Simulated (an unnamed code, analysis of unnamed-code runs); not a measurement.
# Reproducing a measured optical absorption band: F centre in CaF2, part 2 of 2

Subject: F centre in CaF2. Wanted: its optical absorption band, in one set-up (HSE06 on PBE structures, 96-site cell, PBE lattice, 420 eV, k: the zone centre alone). The model is a cell of 96 host atoms with 1 F taken out. The excitation energy is a difference of total energies with one electron moved up within one spin channel. Exact exchange opens the gap, stiffens bonds and lessens the self-interaction error, at many times the cost.

unnamed code; HSE06 on PBE structures, 96-site cell, PBE lattice, 420 eV, k: the zone centre alone.

So far: Starting point; Relaxation, charge 0.

### 3. Ground state

Both spins' levels are needed to pick the two between which the electron moves, so the ground state is solved with empty bands.

This step: plane-wave PAW DFT, HSE06; single point of a defect supercell on the structure relaxed with PBE.

ground/input.yaml reads:

```yaml
crystal:
  lattice:
    - [11.02087041, 0.0, 0.0]
    - [0.0, 11.02087041, 0.0]
    - [0.0, 0.0, 11.02087041]
  atoms:
    - { symbol: Ca, position: [4.337e-05, 4.337e-05, 4.337e-05] }
    - { symbol: Ca, position: [0.000441324, 0.25004043, 0.25004043] }
[... 3 atom lines left out ...]
    - { symbol: F, position: [0.127552254, 0.375, 0.375] }
    - { symbol: F, position: [0.375, 0.127552254, 0.375] }
    - { symbol: F, position: [0.375, 0.375, 0.127552254] }
[... 6 atom lines left out ...]
    - { symbol: Ca, position: [0.248080091, 0.248080091, 0.501919909] }
[... 3 atom lines left out ...]
    - { symbol: F, position: [0.375, 0.375, 0.622447746] }
[... 6 atom lines left out ...]
    - { symbol: Ca, position: [0.248080091, 0.501919909, 0.248080091] }
[... 3 atom lines left out ...]
    - { symbol: F, position: [0.375, 0.622447746, 0.375] }
[... 15 atom lines left out ...]
    - { symbol: F, position: [0.375532344, 0.625500271, 0.625500271] }
[... 2 atom lines left out ...]
    - { symbol: Ca, position: [0.501919909, 0.248080091, 0.248080091] }
[... 3 atom lines left out ...]
    - { symbol: F, position: [0.622447746, 0.375, 0.375] }
[... 15 atom lines left out ...]
    - { symbol: F, position: [0.625500271, 0.375532344, 0.625500271] }
[... 14 atom lines left out ...]
    - { symbol: Ca, position: [0.501919909, 0.501919909, 0.501919909] }
[... 10 atom lines left out ...]
    - { symbol: F, position: [0.875, 0.875, 0.875] }
basis:
  ecutwfc: 420
  xc_grid: 2
hamiltonian:
  xc: hse06
kpoints:
  mp_grid: { grid: [1, 1, 1] }
magnetization:
  spin_polarized: true
  initial_magnetization: 1
  spin_locking: { lock_magnetization: hard }
scf:
  occupations: { method: fermi_dirac, width: 0.01 }
  max_iter: 120
  n_extra_bands: 30
  lower_state_search: "off"
output:
  forces: true
  eigenvalues: true
checkpoint:
  read: "../relax.run"
  write: "../ground.run"
  compress: false
  write_wavefunctions: true
  write_every: 100000
```

On the command line:

```sh
> dft run input.yaml --threads 4 --pin off --max-ram 7536MiB --backend cpu --events-out ev --progress --plain --runs-dir out
```

Numbers of over 12 decimals in the logs are rounded to 6 here.

What it wrote:

```text
[...]
Warning: the band count 411 (scf.n_extra_bands) hosts the net moment |M| = 1.0000 μB (N_el = 761) but caps the reachable moment at 2·n_bands − N_el = 61.0000 μB, below the 476 bands that the automatic rule leaves for it — a moment growing past the seed, or [...]
Warning: checkpoint.read: hamiltonian.xc differs: saved pbe, current hse06; the SCF iterates under this deck's functional from the saved state
[...]
exact exchange: scf.exx.singularity resolves to wigner_seitz, which cuts the screened interaction at the faces of the exchange supercell's Wigner-Seitz cell, so that each pair interacts once, at the shortest of its separations (the periodic images that this [...]
[...]
Crystal: 95 atoms, lattice volume = 1338.590 Å³
Basis set: ecut = 420 eV, 26145 PW (Γ), exchange–correlation on 150×150×150 points (8 copies of the dense FFT grid, shifted against one another)
[...]
Fermi energy:    9.114713 (↑ 9.495612, ↓ 5.713597) eV
[...]
--- Forces (eV/Å), atoms counted from 1 ---
  atom   1  Ca     0.00181082     0.00181082     0.00181082
  atom   2  Ca     0.00169827     0.00078229     0.00078229
  [... 3 atoms left out ...]
  atom   6  F     -0.05835710     0.00000000    -0.00000000
  atom   7  F      0.00000000    -0.05835710     0.00000000
  atom   8  F      0.00000000    -0.00000000    -0.05835710
  [... 6 atoms left out ...]
  atom  15  Ca     0.00783467     0.00783467    -0.00783467
  [... 3 atoms left out ...]
  atom  19  F      0.00000000    -0.00000000     0.05835710
  [... 6 atoms left out ...]
  atom  26  Ca     0.00783467    -0.00783467     0.00783467
  [... 3 atoms left out ...]
  atom  30  F      0.00000000     0.05835710     0.00000000
  [... 18 atoms left out ...]
  atom  49  Ca    -0.00783467     0.00783467     0.00783467
  [... 3 atoms left out ...]
  atom  53  F      0.05835710     0.00000000    -0.00000000
  [... 30 atoms left out ...]
  atom  84  Ca    -0.00783467    -0.00783467    -0.00783467
  [... 11 atoms left out ...]
  max |Σ_I F_I| component: 1.82e-17 eV/Å
--- Band table (eV) ---
[...]
[key lines of the parts left out:]
Magnetization: 1.0000 μB (381.0000 up, 380.0000 down)
Free energy (F): -109279.531624 eV
```

Run time: 12 min. Hardware: 4 threads of Arm Neoverse V2, shared host; peak memory 5.2 GiB.

Numbers from this step:

- free energy: -109279.5316 eV
- total moment: 1 μB
- integral of the absolute spin density: 1.017 μB
- spin contamination: 3.06e-4

### 4. Ground state at the level of the structure

The ground state is solved at the level of the structure too, which shows how far its levels are spread.

This step: plane-wave PAW DFT, PBE; single point of a defect supercell.

ground_geo/input.yaml, as its differences from ground/input.yaml of step 3:

```diff
@@ -36,3 +36,3 @@
 hamiltonian:
-  xc: hse06
+  xc: pbe
 kpoints:
@@ -51,5 +51,6 @@
   eigenvalues: true
+  eigenstates: { localisation: true }
 checkpoint:
   read: "../relax.run"
-  write: "../ground.run"
+  write: "../ground_geo.run"
   compress: false
```

What it wrote:

```text
[...]
Crystal: 95 atoms, lattice volume = 1338.590 Å³
Basis set: ecut = 420 eV, 26145 PW (Γ), exchange–correlation on 150×150×150 points (8 copies of the dense FFT grid, shifted against one another)
Bands: 411, of which v1, the nominal top of the filled ones, is band 381 counted from 1 (380 counted from 0)
Symmetry: 24 space group operations
[...]
k-points: 1
[...]
SCF iter   1: F=—  HF=-109261.733422 eV  |F-HF|=—  |Δ(HF+E_count)|=         —  Δρ=5.31e-7 (↑5.31e-7 ↓5.06e-7)  dr2=2.22e-8  dr2_m=1.99e-10  M=1.000 μB ∫|m|=1.009 μB  β_m=0.30  ethr=9.32e-12  ⟨swp⟩=5.0  Hψ=2342  notcnv=0
[...]
SCF iter   2: F=-109261.733422 eV  HF=-109261.733422 eV  |F-HF|=1.91e-8  |Δ(HF+E_count)|=   9.46e-9  Δρ=4.09e-7 (↑4.09e-7 ↓3.68e-7)  dr2=1.46e-8  dr2_m=1.17e-10  M=1.000 μB ∫|m|=1.009 μB  ethr=2.91e-12  ⟨swp⟩=2.5  Hψ=1466  notcnv=0
[...]
--- Forces (eV/Å), atoms counted from 1 ---
  atom   1  Ca     0.00024075     0.00024075     0.00024075
  atom   2  Ca    -0.00567704    -0.00459662    -0.00459662
  [... 3 atoms left out ...]
  atom   6  F      0.00522980     0.00000000     0.00000000
  atom   7  F     -0.00000000     0.00522980    -0.00000000
  atom   8  F     -0.00000000     0.00000000     0.00522980
  [... 6 atoms left out ...]
  atom  15  Ca     0.01067378     0.01067378    -0.01067378
  [... 3 atoms left out ...]
  atom  19  F     -0.00000000     0.00000000    -0.00522980
  [... 6 atoms left out ...]
  atom  26  Ca     0.01067378    -0.01067378     0.01067378
  [... 3 atoms left out ...]
  atom  30  F     -0.00000000    -0.00522980    -0.00000000
  [... 18 atoms left out ...]
  atom  49  Ca    -0.01067378     0.01067378     0.01067378
  [... 3 atoms left out ...]
  atom  53  F     -0.00522980     0.00000000     0.00000000
  [... 30 atoms left out ...]
  atom  84  Ca    -0.01067378    -0.01067378    -0.01067378
  [... 11 atoms left out ...]
  max |Σ_I F_I| component: 6.94e-18 eV/Å
--- Band table (eV) ---
[...]
[key lines of the parts left out:]
SCF converged after 2 iterations
Magnetization: 1.0000 μB (381.0000 up, 380.0000 down)
Free energy (F): -109261.733422 eV
Fermi energy:    9.086890 (↑ 9.455807, ↓ 6.306584) eV
```

Run time: 18 s. Hardware: 4 threads; peak memory 2.9 GiB.

Numbers from this step:

| Quantity | Value |
| --- | --- |
| free energy | -109261.7334 eV |
| total moment | 1 μB |
| integral of the absolute spin density | 1.012 μB |
| spin contamination | 4.60e-4 |

From eigenstates.tsv, first k-point; energies on the run's zero. The participation number counts the atoms that a state is spread over, of 95; bands count from 0.

| spin | band | energy (eV) | occupation | participation | largest share on | share |
| --- | --- | --- | --- | --- | --- | --- |
| down | 374 | 2.930 | 1.00 | 49.8 | F23 | 0.03 |
| down | 375 | 2.930 | 1.00 | 50.6 | F35 | 0.03 |
| down | 376 | 2.930 | 1.00 | 49.2 | F23 | 0.03 |
| down | 377 | 3.005 | 1.00 | 60.1 | F91 | 0.02 |
| down | 378 | 3.005 | 1.00 | 60.1 | F79 | 0.02 |
| down | 379 | 3.005 | 1.00 | 60.0 | F29 | 0.02 |
| down | 380 | 9.597 | 0.00 | 19.2 | Ca15 | 0.09 |
| down | 381 | 10.513 | 0.00 | 56.3 | Ca15 | 0.05 |
| down | 382 | 11.016 | 0.00 | 52.4 | Ca49 | 0.06 |
| down | 383 | 11.016 | 0.00 | 53.0 | Ca15 | 0.06 |
| down | 384 | 11.016 | 0.00 | 59.0 | Ca15 | 0.05 |
| up | 375 | 2.929 | 1.00 | 49.4 | F35 | 0.03 |
| up | 376 | 2.929 | 1.00 | 48.8 | F33 | 0.02 |
| up | 377 | 3.004 | 1.00 | 59.6 | F90 | 0.02 |
| up | 378 | 3.004 | 1.00 | 59.6 | F66 | 0.02 |
| up | 379 | 3.004 | 1.00 | 59.5 | F17 | 0.02 |
| up | 380 | 8.576 | 1.00 | 10.4 | Ca15 | 0.14 |
| up | 381 | 10.335 | 0.00 | 89.4 | Ca15 | 0.02 |
| up | 382 | 10.942 | 0.00 | 32.3 | Ca84 | 0.09 |
| up | 383 | 10.942 | 0.00 | 32.0 | Ca49 | 0.09 |
| up | 384 | 10.942 | 0.00 | 32.4 | Ca15 | 0.09 |
| up | 385 | 11.213 | 0.00 | 52.3 | Ca37 | 0.05 |

Under PBE at the zone centre alone, the highest filled state is spin up, spread over 10 of 95 atoms, and the lowest empty one, 1.02 eV above it, is spin down, spread over 19 of 95 atoms.

The atoms' spheres hold 0.21 of the 1 μB, none over 0.03 μB.

### 5. Excited state at the ground state's structure

One electron is moved to the upper level and held there by its overlap; at the ground state's structure the energy difference is the vertical absorption.

This step: plane-wave PAW DFT, HSE06; single point of a defect supercell on the structure relaxed with PBE.

excited/input.yaml, as its differences from ground_geo/input.yaml of step 4:

```diff
@@ -36,3 +36,3 @@
 hamiltonian:
-  xc: pbe
+  xc: hse06
 kpoints:
@@ -44,4 +44,9 @@
 scf:
-  occupations: { method: fermi_dirac, width: 0.01 }
-  max_iter: 120
+  occupations:
+    method: fermi_dirac
+    width: 0.01
+    excite:
+      from: { channel: up, k: 0, band: v1, track: overlap }
+      to: { channel: up, k: 0, band: [c2, c4], track: overlap }
+  max_iter: 150
   n_extra_bands: 30
@@ -50,7 +55,5 @@
   forces: true
-  eigenvalues: true
-  eigenstates: { localisation: true }
 checkpoint:
-  read: "../relax.run"
-  write: "../ground_geo.run"
+  read: "../ground.run"
+  write: "../excited.run"
   compress: false
```

What it wrote:

```text
[...]
Warning: checkpoint.read: where the exact-exchange loop starts from the saved orbitals it accepts no state on its first cycle, because this run fills its levels by another recipe than the state's run did (scf.occupations, or the total moment that [...]
[...]
Crystal: 95 atoms, lattice volume = 1338.590 Å³
Basis set: ecut = 420 eV, 26145 PW (Γ), exchange–correlation on 150×150×150 points (8 copies of the dense FFT grid, shifted against one another)
Bands: 411, of which v1, the nominal top of the filled ones, is band 381 counted from 1 (380 counted from 0)
Symmetry: 24 space group operations
[...]
k-points: 1
Excitation: hole v1 ↑ at k 0, (0, 0, 0); particle c2 to c4 ↑ at k 0, (0, 0, 0); 1.000000e0 electrons a cell; the bands as a deck names them, k counted from 0 among the points solved; in brackets its point in fractional reciprocal coordinates
[...]
[... 3 atoms left out ...]
  atom   6  F      0.27714531    -0.00000000    -0.00000000
  atom   7  F      0.00000000     0.27714531     0.00000000
  atom   8  F      0.00000000    -0.00000000     0.27714531
  [... 6 atoms left out ...]
  atom  15  Ca    -0.39114260    -0.39114260     0.39114260
  [... 3 atoms left out ...]
  atom  19  F      0.00000000    -0.00000000    -0.27714531
  [... 6 atoms left out ...]
  atom  26  Ca    -0.39114260     0.39114260    -0.39114260
  [... 3 atoms left out ...]
  atom  30  F      0.00000000    -0.27714531     0.00000000
  [... 18 atoms left out ...]
  atom  49  Ca     0.39114260    -0.39114260    -0.39114260
  [... 3 atoms left out ...]
  atom  53  F     -0.27714531    -0.00000000    -0.00000000
  [... 30 atoms left out ...]
  atom  84  Ca     0.39114260     0.39114260     0.39114260
  [... 11 atoms left out ...]
  max |Σ_I F_I| component: 1.89e-16 eV/Å
--- Band table (eV) ---
[...]
guard bands above this table: 25 of the run's 411 bands, where the rule asks 38: the bands that hold charge and the lowest empty level above them stay in the table. [...]
[key lines of the parts left out:]
Converged-ψ floor refinement (derivative, response, wavefunction or occupation consumer): ⟨swp⟩=4.5  Hψ=2509  notcnv=0
Magnetization: 1.0000 μB (381.0000 up, 380.0000 down)
Free energy (F): -109276.520381 eV
Fermi energy:    5.264101 (↑ 6.143964, ↓ 5.261374) eV  (of the remaining states, beside the excitation)
```

Wall time 12 min (4 threads); peak memory 5.3 GiB.

This step gave:

```
free energy                           : -109276.5204 eV
total moment                          : 1 μB
integral of the absolute spin density : 1.006 μB
spin contamination                    : 3.71e-4
```

### 6. Summary of results

```json
{
  "difference of the two Kohn-Sham levels": "3.39 eV",
  "vertical absorption energy": "3.01 eV",
  "time of the whole chain": "27 min on 4 threads"
}
```

Vertical absorption energy: computed 3.01 eV, measured 3.3 eV; 0.29 eV below the measurement. The measured peak is a vertical transition broadened by phonons. Limits: the structure comes from another functional than the final numbers.

[Logs are printed without paths, hosts, clocks, repeated set-up lines and the standing remarks that a program may print on its own settings, such as how far it seeks lower states.]

[Hosts, paths, dates, database ids (printed as entryN), source tags and the programs' standing remarks are cut or masked in the printed files.]

[For some hosts the program warned that the k-mesh of the response run may be too coarse for force constants and the static dielectric constant; such warnings are not shown here.]
